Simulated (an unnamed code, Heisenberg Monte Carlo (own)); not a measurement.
## KRhF6: checking a spin model with pencil and paper

The couplings of KRhF6 come from one DFT run. What ordering temperature do they give in mean field, and can the program's values be reproduced by hand?

Program: the unnamed code. Level of theory: LDA with U = 2 eV on Rh d; plane-wave spin-polarised DFT, collinear, default PAW files, exchange couplings from one run's states. Results are calculated unless marked as measured.

In doubt: couplings from runs with rigid moments are approximate, which bears on exchange couplings and what follows from them.

## 1. Set-up

Symmetry: R-3, No. 148, trigonal system. The conventional cell has a = 7.391 Å, b = 7.391 Å, c = 7.168 Å, α = 90.00°, β = 90.00°, γ = 120.00°. K has 12 F at 2.81 to 2.92 Å nearest. Rh has 6 F at 1.87 Å nearest. F has 1 Rh at 1.87 Å and 2 K at 2.81 to 2.92 Å nearest. Farther neighbours and most contacts between anions are not listed.

## 2. The couplings

Input file input.yaml:

```yaml
crystal:
  lattice:
    - [3.6957017136, 2.1337143792, 2.3893813059]
    - [-3.6957017136, 2.1337143792, 2.3893813059]
    - [0.0, -4.2674287584, 2.3893813059]
  atoms:
    - { symbol: K, position: [0.5, 0.5, 0.5] }
    - { symbol: Rh, position: [0.0, 0.0, 0.0], spin: 0.9 }
    - { symbol: F, position: [0.31686024, 0.21838283, 0.92108074] }
    - { symbol: F, position: [0.21838283, 0.92108074, 0.31686024] }
    - { symbol: F, position: [0.92108074, 0.31686024, 0.21838283] }
    - { symbol: F, position: [0.68313976, 0.78161717, 0.07891926] }
    - { symbol: F, position: [0.78161717, 0.07891926, 0.68313976] }
    - { symbol: F, position: [0.07891926, 0.68313976, 0.78161717] }
magnetization:
  spin_polarized: true
kpoints:
  mp_grid: { grid: [6, 6, 6] }
  band_path:
    path:
      - [0.0, 0.0, 0.0]
      - [0.5, 0.0, 0.0]
      - [0.5, -0.5, 0.5]
      - [0.3756670606, -0.6243329394, 0.3756670606]
      - [0.3756670606, 0.3756670606, 0.3756670606]
      - [0.0, 0.0, 0.0]
      - [0.5, -0.5, 0.0]
    npoints: 11
hamiltonian:
  xc: lda
  hubbard:
    sites: [{ species: Rh, l: d, u_eff: 2.0, starting_ns: occupation_matrices }]
    projectors: ortho-atomic
scf:
  occupations: { method: fermi_dirac, width: 0.1 }
  lower_state_search: "off"
output:
  write_bands: true
  eigenstates:
    nscf_kmesh: { grid: [6, 6, 6] }
    top_band: c68
    exchange_couplings: { magnetic: [{ species: Rh }] }
checkpoint:
  read: ground.run
```

On the command line:

```
$ dft run input.yaml --threads 4 --pin off --max-ram 8192MiB --backend cpu --events-out ev --progress --plain --runs-dir out
```

Numbers of over 12 decimals in the logs are rounded to 6 here.

The log of the run:

```text
[...]
k-point 0 ↑: bands = [... 30 lower, 0.4267, 0.6681, 1.4846, 1.4846, 1.9791, 5.3619, 5.3619, 9.1414, ... 5 higher]
  k-point 1 ↑: bands = [... 30 lower, 0.4209, 0.6528, 1.4851, 1.5887, 1.9703, 5.3833, 5.4022, 9.4497, ... 5 higher]
  k-point 2 ↑: bands = [... 30 lower, 0.5198, 0.6000, 1.4742, 1.7247, 1.9587, 5.4240, 5.4837, 10.2772, ... 5 higher]
  k-point 39 ↓: bands = [... 30 lower, 0.8500, 0.8500, 2.3163, 2.8498, 2.8498, 5.7645, 5.7645, 12.6004, ... 5 higher]
Occupation matrices written to <dir>
[key lines of the parts left out:]
SCF converged after 14 iterations
Magnetization: 1.9962 μB (34.9981 up, 33.0019 down)
Free energy (F): -12533.763392 eV
Fermi energy:    2.561152 eV
```

Run time: 53 s. Hardware: 4 threads of Intel Xeon Platinum 8488C (Sapphire Rapids), shared host; peak memory 1.4 GiB; 3.4 min of CPU time.

This run about the ferromagnetic state, at constrained moments, gave the couplings below. The convention is E = −Σ J_ij e_i·e_j over ordered pairs of unit vectors, so every pair counts twice and J > 0 favours parallel moments. The Rh atoms that carry the moments see the same couplings, so one of them stands for all; s is +1 for neighbours whose moment is parallel in this state and −1 for opposed ones.

```csv
distance (Å),neighbours z,s,J (meV)
4.89,6,+1,0.241
6.41,6,+1,0.0171
7.17,2,+1,0.0296
7.39,6,+1,-0.03
8.86,6,+1,0.0031
```

Shells beyond 8.86 Å are left out: from this cut on the running sum stays, over the next shells, within 2.5 % of the sum out to 10.5 Å, so closeness to the program's value is partly built in; the exercise shows the formula.

## 3. Mean-field temperature

Replace the neighbours of one spin by their thermal mean, ⟨e_j⟩ = s_j m ẑ. Since each pair enters the energy twice, the spin feels E = −h e_z with h = 2 J₀ m and J₀ = Σ z s J. A classical unit vector in this field has m = L(h/k_BT), and the Langevin function starts as L(x) ≈ x/3. A solution with m ≠ 0 first appears where 2 J₀/(3 k_BT) = 1.

| distance (Å) | z × s × J | term (meV) | running J₀ (meV) | 2 J₀/3k_B (K) |
| --- | --- | --- | --- | --- |
| 4.89 | 6 × (+1) × (0.241) | 1.45 | 1.45 | 11.2 |
| 6.41 | 6 × (+1) × (0.0171) | 0.103 | 1.55 | 12.0 |
| 7.17 | 2 × (+1) × (0.0296) | 0.0592 | 1.61 | 12.4 |
| 7.39 | 6 × (+1) × (-0.03) | -0.18 | 1.43 | 11.0 |
| 8.86 | 6 × (+1) × (0.0031) | 0.0186 | 1.45 | 11.2 |

With k_B = 0.08617 meV/K: T = 2 × 1.446 / (3 × 0.08617) = 11.2 K. The program, summing all shells, gives 11.4 K.

## 4. A magnon energy

A small precession e_i ∝ exp(iq·R_i) about the ferromagnet obeys ħω(q) = (2g/μ)[J(0) − J(q)], without damping, with g = 2, μ = 1.998 the moment in Bohr magnetons that a rotation carries, and J(q) = Σ J cos(q·R). At the point T, q = (0.500, -0.500, 0.500) in fractions of the reciprocal vectors:

| distance (Å) | z | Σ cos(q·R) | (z − Σ cos) × J (meV) |
| --- | --- | --- | --- |
| 4.89 | 6 | -6.00 | 2.89 |
| 6.41 | 6 | 6.00 | 0 |
| 7.17 | 2 | -2.00 | 0.118 |
| 7.39 | 6 | 6.00 | 0 |
| 8.86 | 6 | -6.00 | 0.0372 |

The sum is 3.05 meV, so ħω = 4 × 3.048 / 1.998 = 6.10 meV. The program's branch has 6.12 meV there.

## 5. Spin-wave stiffness

For small q, 1 − cos(q·R) ≈ (q·R)²/2, and the mean over directions gives q²R²/6. So ħω = D q² with D = (4/μ) Σ z J R²/6 = 11.2 meV Å² from the listed shells; the program's fit gives 11.7 meV Å². The two agree.

## 6. A check against total energies

The energy of a collinear order is −Σ z s J a spin, with the signs s of that order. Summed by program over every pair out to 10.5 Å, against the free energies of self-consistent runs at a smearing of 0.1 eV (meV a magnetic atom, above «ferro +»; q in fractions of the reciprocal vectors of the smallest cell):

| typed order | from the couplings | self-consistent | largest moment (μB) |
| --- | --- | --- | --- |
| antiferro q=(0,0,1/2) +− | 1.02 | 0.725 | 0.89 |
| antiferro q=(0,1/2,1/2) +− | 1.83 | 1.10 | 0.89 |
| antiferro q=(1/2,1/2,1/2) +− | 3.05 | 1.85 | 0.88 |

## 7. Summary of results

```json
{"J₀ from the table": "1.45 meV", "mean-field temperature by hand": "11.2 K", "mean-field temperature of the program": "11.4 K", "magnon at T, by hand and by the program": "6.10 and 6.12 meV", "spin-wave stiffness, by hand and by the program": "11.2 and 11.7 meV Å²"}
```

What this shows: The table gives J₀ = 1.45 meV and a mean-field temperature of 11.2 K, 1.6 % from the program's value. Summed by distance, the neighbours at 4.89 Å support the order most, with 1.45 meV. The negative terms, 1 of 5, work against the order and lower J₀ by 0.18 meV together. The couplings miss the energies of the other orders by up to 67 %; leaving out the last 1 Å of pairs moves the sums by under 0.01 meV. Fluctuations lower the estimate: 7.57 K by Tyablikov, 7.89 K by Monte Carlo (own code), smoothed heat-capacity peak and 8.67 K by its susceptibility peak, against 11.4 K in mean field.

Caveats: Couplings at another state differ pair by pair by 46 % of their summed size (both at constrained moments), so a Heisenberg model is only rough here. In sibling runs with other settings (the kind of rotation, Hund's J and double counting; 1 of 3 at rigid moments) this order has 11.1 K in mean field; it is not, or not firmly, in 2 (rigid moments and around mean field). This exercise is set only for crystals whose listed pairs give the program's mean-field value within 4 %, so that agreement is no test of the method. Temperatures are for classical spins of fixed length. The cell is a computed entry of a database, at its computed volume; whether it is the phase that this substance takes at low temperature was not checked, so the results belong to this structure alone. The self-consistent state leaves out spin–orbit coupling, though moments sit on 4d or 5d atoms. The program's own search for lower states was off in the run that this rests on.

[Logs and program files are shortened in this print: banners, set-up blocks, solver, clock and traceback lines can be left out without a mark of their own.]

[Logs are printed without paths, hosts, clocks, repeated set-up lines and the standing remarks that a program may print on its own settings, such as how far it seeks lower states.]

[Hosts, paths, dates, database ids (printed as entryN), source tags and the programs' standing remarks are cut or masked in the printed files.]

[Where a cell is said to come from a database of computed structures, the database is the Materials Project.]
